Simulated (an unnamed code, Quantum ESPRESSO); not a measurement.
# ZrAl3 (Pm-3m): zone-centre phonons, part 3 of 3

Aim: the zone-centre modes of ZrAl3 (Pm-3m).

Quantum ESPRESSO 7.5; DFT LDA, scalar-relativistic, plane waves, GBRV ultrasoft pseudopotentials.

So far, highest optical zone-centre mode (no LO-TO term) (cm⁻¹): step 6 (modes with the sum rule) 335; step 8 (ASR crystal) 335.

**9. A second program**

The same cell goes through another code, with its own cutoff. It uses its own PAW datasets, so the potentials differ. Its k mesh is centred on Γ.

This step: DFT LDA, scalar-relativistic, plane waves, PAW (unnamed code).

Contents of input.yaml:

```yaml
crystal:
  lattice:
    - [4.0372147367, 0.0, 0.0]
    - [0.0, 4.0372147367, 0.0]
    - [0.0, 0.0, 4.0372147367]
  atoms:
    - { symbol: Zr, position: [0.0, 0.0, 0.0] }
    - { symbol: Al, position: [0.0, 0.5, 0.5] }
    - { symbol: Al, position: [0.5, 0.0, 0.5] }
    - { symbol: Al, position: [0.5, 0.5, 0.0] }
kpoints:
  mp_grid: { grid: [8, 8, 8] }
hamiltonian:
  xc: lda
scf:
  occupations: { method: cold, width: 0.27211 }
output:
  eigenvalues: true
phonons:
  method: dfpt
```

Launch:

```console
$ dft run input.yaml --threads 4 --pin off --max-ram 8192MiB --backend cpu --events-out ev --progress --plain --runs-dir out
```

Numbers of over 12 decimals in the logs are rounded to 6 here.

The log of the run:

```text
zone centre: on kpoints.mp_grid the ground state, and the responses unless they are solved on pairs of k-points, stand on 125 of the mesh's 512 k-points, reduced under 8 symmetry operations, with k and −k counted as one. Each operation leaves every solved displacement unchanged or reverses it
Engine: dft, aarch64-unknown-linux-gnu
Pseudopotentials: kind: paw
Pseudopotential: Zr, paw, valence charge 12, recommended cutoff 420 eV (normal), Zr.paw
Pseudopotential: Al, paw, valence charge 3, recommended cutoff 420 eV (normal), Al.paw
Functional definition: SPW92
  exchange = slater_x
  correlation = pw_c
Crystal: 4 atoms, lattice volume = 65.803 Å³
Basis set: ecut = 420 eV, 1309 PW (Γ), exchange–correlation on 54×54×54 points (8 copies of the dense FFT grid, shifted against one another)
Bands: 15, of which v1, the nominal top of the filled ones, is band 11 counted from 1 (10 counted from 0)
Symmetry: 48 space group operations
k-points: 125 of 512 (irreducible under 8 space group operations)
Non-local potential: Zr, projectors of the file, l = 0: 3, l = 1: 2, l = 2: 2, l = 3: 2
Non-local potential: Al, projectors of the file, l = 0: 2, l = 1: 2, l = 2: 1
PAW form: soft (Blöchl's): semilocal exchange-correlation on the pseudo side does not see the compensation charge
PAW frozen core: Zr, regenerated for the run's functional, and the local potential with it (the file was generated under x = pbe(κ = 0.804, μ = 0.219515), c = pbe(β = 0.066725))
PAW frozen core: Al, regenerated for the run's functional, and the local potential with it (the file was generated under x = pbe(κ = 0.804, μ = 0.219515), c = pbe(β = 0.066725))
PAW one-centre angular grid: Zr, 590 points (default); XC on 64 Gauss nodes
PAW one-centre angular grid: Al, 110 points (default); XC on 64 Gauss nodes
Initial density: superposition of atomic densities (neutral atoms: chi_scale 0, normalization atom), corrected by the library's trained network
Initial wavefunctions: pseudopotential atomic-orbital guess
Functional: x = slater, c = lda
SCF iter   1: F=—  HF=-5618.073794 eV  |F-HF|=—  |Δ(HF+E_count)|=         —  Δρ=5.30e-3  dr2=2.83e-2  ethr=1.77e-3  ⟨swp⟩=5.9  Hψ=23793  notcnv=0
automatic band count: the SCF goes on with 19 bands, as 15 were too few: they end inside the smearing window of the response
preconditioner: auto → Kerker (q_TF=auto, 2.255 Å⁻¹)  [metal: Δε(μ)=0.027 eV  Ē_g=7.690 eV  σ=0.272 eV  W_gap=0.07  n_scr=18 (ndim 8)  ℏωp=16.5 eV  f_vac=0.000  D(μ)=1.63/eV (n_scr^D=6)]
SCF iter   2: F=—  HF=-5618.068888 eV  |F-HF|=—  |Δ(HF+E_count)|=   4.91e-3  S|Δr|=    0.00e0  Δρ=2.81e-3  dr2=5.59e-3  ethr=1.35e-4  ⟨swp⟩=1.0  Hψ=3375  notcnv=0
SCF iter   3: F=—  HF=-5618.067746 eV  |F-HF|=—  |Δ(HF+E_count)|=   1.14e-3  S|Δr|=    0.00e0  Δρ=7.06e-4  dr2=3.43e-4  ethr=2.66e-5  ⟨swp⟩=1.5  Hψ=2429  notcnv=0
SCF iter   4: F=—  HF=-5618.067644 eV  |F-HF|=—  |Δ(HF+E_count)|=   1.01e-4  S|Δr|=    0.00e0  Δρ=8.72e-5  dr2=4.40e-6  ethr=1.64e-6  ⟨swp⟩=2.1  Hψ=2797  notcnv=0
SCF iter   5: F=—  HF=-5618.067643 eV  |F-HF|=—  |Δ(HF+E_count)|=   1.49e-6  S|Δr|=    0.00e0  Δρ=1.29e-5  dr2=8.52e-8  ethr=2.09e-8  ⟨swp⟩=2.5  Hψ=3363  notcnv=0
SCF iter   6: F=—  HF=-5618.067643 eV  |F-HF|=—  |Δ(HF+E_count)|=   5.10e-7  S|Δr|=    0.00e0  Δρ=1.83e-6  dr2=1.96e-9  ethr=4.06e-10  ⟨swp⟩=2.1  Hψ=3324  notcnv=0
SCF iter   7: F=—  HF=-5618.067643 eV  |F-HF|=—  |Δ(HF+E_count)|=  8.64e-11  S|Δr|=    0.00e0  Δρ=3.53e-7  dr2=7.59e-11  ethr=9.35e-12  ⟨swp⟩=1.1  Hψ=2189  notcnv=0
SCF iter   8: F=-5618.067643 eV  HF=-5618.067643 eV  |F-HF|=3.64e-12  |Δ(HF+E_count)|=  1.36e-11  S|Δr|=    0.00e0  Δρ=5.79e-8  dr2=3.55e-12  ethr=1.00e-12  ⟨swp⟩=8.9  Hψ=11009  notcnv=0
SCF 1 converged in 8 iterations: F = -5618.067643 eV  dr2 = 3.55e-12
  greatest PAW one-centre occupation: 0.997 electrons in one spin orbital (limit 2), on the Zr atom at site 0 (counted from 0), in its partial waves of l = 0
DFPT response loops at Γ: preconditioner auto → Kerker (q_TF=auto, 2.255 Å⁻¹) (partly filled bands, converged f_vac=0.000); β = 1.00, the filter's whole step (`scf.mixing.beta` (0.50) is not read by the response loops under this deck's `scf.mixing.preconditioner`; to damp them name `kerker` or `kerker_dos`, under which they read `scf.mixing.beta`, and type it under 1.00, their step now; both keys bind the ground state too); Broyden in place of MSR1
SCF converged after 8 iterations
Stability not checked: this state was not tested for a lower state beside it, because cold or Methfessel-Paxton smearing, or corrected tetrahedra, fill the levels in a way that the test cannot read (fill_not_monotonic; see scf.lower_state_search)
Free energy (F): -5618.067643 eV
Harris-Foulkes:  -5618.067643 eV  (|F-HF|=3.64e-12)
Internal energy: -5618.062662 eV  (E = F + TS)
E sigma→0 (E₀):  -5618.065983 eV
Entropy (-TS):   -0.004982 eV (-1.245 meV/atom)
Fermi energy:    11.085959 eV
--- Per-component energies (eV) ---
  E_band       = -78.639089
  E_kinetic    = 408.813974
  E_local      = -850.099228  (includes V_loc(G=0)·N_el)
  E_nonlocal   = 118.224570
  E_hartree    = 311.650940
  E_xc         = -281.385921
  E_vxc        = -282.274790  (∫ρ·V_xc dr)
  E_paw        = -4180.066981  (= ΣΔE_a)
  E_vpaw       = -96.605451  (= ΣTr[D̂ρ^β])
  E_aug_tail   = 0.000011  (compensation charges beyond the density's cutoff)
  E_ewald      = -1145.737577
  E_core_change = 0.537551  (= ΣΔE_core)
  E_smearing   = -0.004982  (= −TS)
  E_closure    = -0.000000  (closes the sum)
  Σ components = -5618.067643   (vs F -5618.067643, Δ=0.00e0)
--- Band table (eV; the first three rows and the last of 125) ---
  k-point 0: bands = [... 7 lower, 9.1510, 9.1510, 9.1510, 11.3868, 11.3868, 11.3868, 12.1786, 15.8435, ... 4 higher]
  k-point 1: bands = [... 7 lower, 9.0285, 9.0285, 9.3328, 11.4397, 11.4537, 11.4537, 12.8025, 14.5120, ... 4 higher]
  k-point 2: bands = [... 7 lower, 8.7580, 8.7580, 9.9890, 11.5753, 11.6534, 11.6534, 13.0985, 13.7771, ... 4 higher]
  k-point 124: bands = [... 7 lower, 6.2589, 8.1795, 8.1795, 8.1795, 11.9888, 13.1628, 13.1628, 15.5797, ... 4 higher]
--- Phonons (Γ-DFPT): 3 representative perturbations + reference, on 125 of 512 k-points (Σ response iterations 9) ---
  k mesh reduced under 8 symmetry operations, with k and −k counted as one. Each operation leaves every solved displacement unchanged or reverses it
  ASR residual: 6.199e-5 → 0.000e0 eV/Å²; symmetrization residual: 2.398e-6 eV/Å²
  ASR residual per site (eV/Å²): 6.20e-5 6.40e-6 6.40e-6 6.40e-6
  Γ frequencies (cm⁻¹): 0.00 0.00 0.00 217.29 217.29 217.29 283.94 283.94 283.94 334.16 334.16 334.16
  non-analytic LO–TO correction: not included (Born effective charges unavailable; polar crystals: no LO–TO splitting at Γ)
```

It took 12 s on 4 threads of Arm Neoverse V2, shared host; peak memory 0.73 GiB.

Numbers from this step:

```yaml
sum_rule_residual_before_enforcement: 6.20e-5 eV/Å²
highest_optical_zone_centre_mode_no_lo_to_term: 334.2 cm⁻¹
lowest_optical_zone_centre_mode: 217.3 cm⁻¹
```

**10. Side by side: QE GBRV and the unnamed code, PAW**

Worked out from the results:

```
root-mean-square difference : 0.65 cm⁻¹
largest difference          : 0.93 cm⁻¹
```

Frequencies side by side, by row:

```csv
q (reciprocal lattice),mode,QE GBRV (cm⁻¹),"unnamed code, PAW (cm⁻¹)"
0 0 0,1,0,0
0 0 0,2,0,0
0 0 0,3,0,0
0 0 0,4,216.4,217.3
0 0 0,5,216.4,217.3
0 0 0,6,216.4,217.3
0 0 0,7,283.9,283.9
0 0 0,8,283.9,283.9
0 0 0,9,283.9,283.9
0 0 0,10,334.8,334.2
0 0 0,11,334.8,334.2
0 0 0,12,334.8,334.2
```

At the zone centre the largest difference (acoustic modes at Γ apart) is 0.3 % of the highest mode.

**11. Outcome**

- space group after relaxation: Pm-3m
- volume per atom: 16.5 Å³
- highest optical zone-centre mode (no LO-TO term): 334.8 cm⁻¹
- lowest optical zone-centre mode: 216.4 cm⁻¹
- imaginary optical modes at the zone centre (no q mesh in this session): none
- largest difference from the unnamed code, PAW: 0.93 cm⁻¹

In words: At the LDA level the optical modes of ZrAl3 (Pm-3m) at the zone centre run from 216 to 335 cm⁻¹. Of the 9 optical modes, 6 are infrared active alone and 3 are silent. QE GBRV and the unnamed code, PAW agree to 0.93 cm⁻¹ (0.3 % of the highest mode compared) on all solved modes but the acoustic ones at Γ, without the LO-TO term. These are harmonic frequencies at zero temperature: anharmonic shifts and linewidths and thermal expansion are left out. In a metal the frequencies hang on the k mesh and the smearing, most of all near Kohn anomalies. The runs are without spin polarisation, although the cell has an odd electron count or an open d or f shell, so a magnetic state was not tested. The LDA runs differ in the fit of the correlation energy, Perdew-Zunger in some and Perdew-Wang in others. The structure comes from a database and need not be the phase that is stable at ambient conditions.

[Host names and launcher messages were left out of these logs when they were recorded.]

[Logs are printed without paths, hosts, clocks, repeated set-up lines and the standing remarks that a program may print on its own settings, such as how far it seeks lower states.]

[Hosts, paths, dates, database ids (printed as entryN), source tags and the programs' standing remarks are cut or masked in the printed files.]
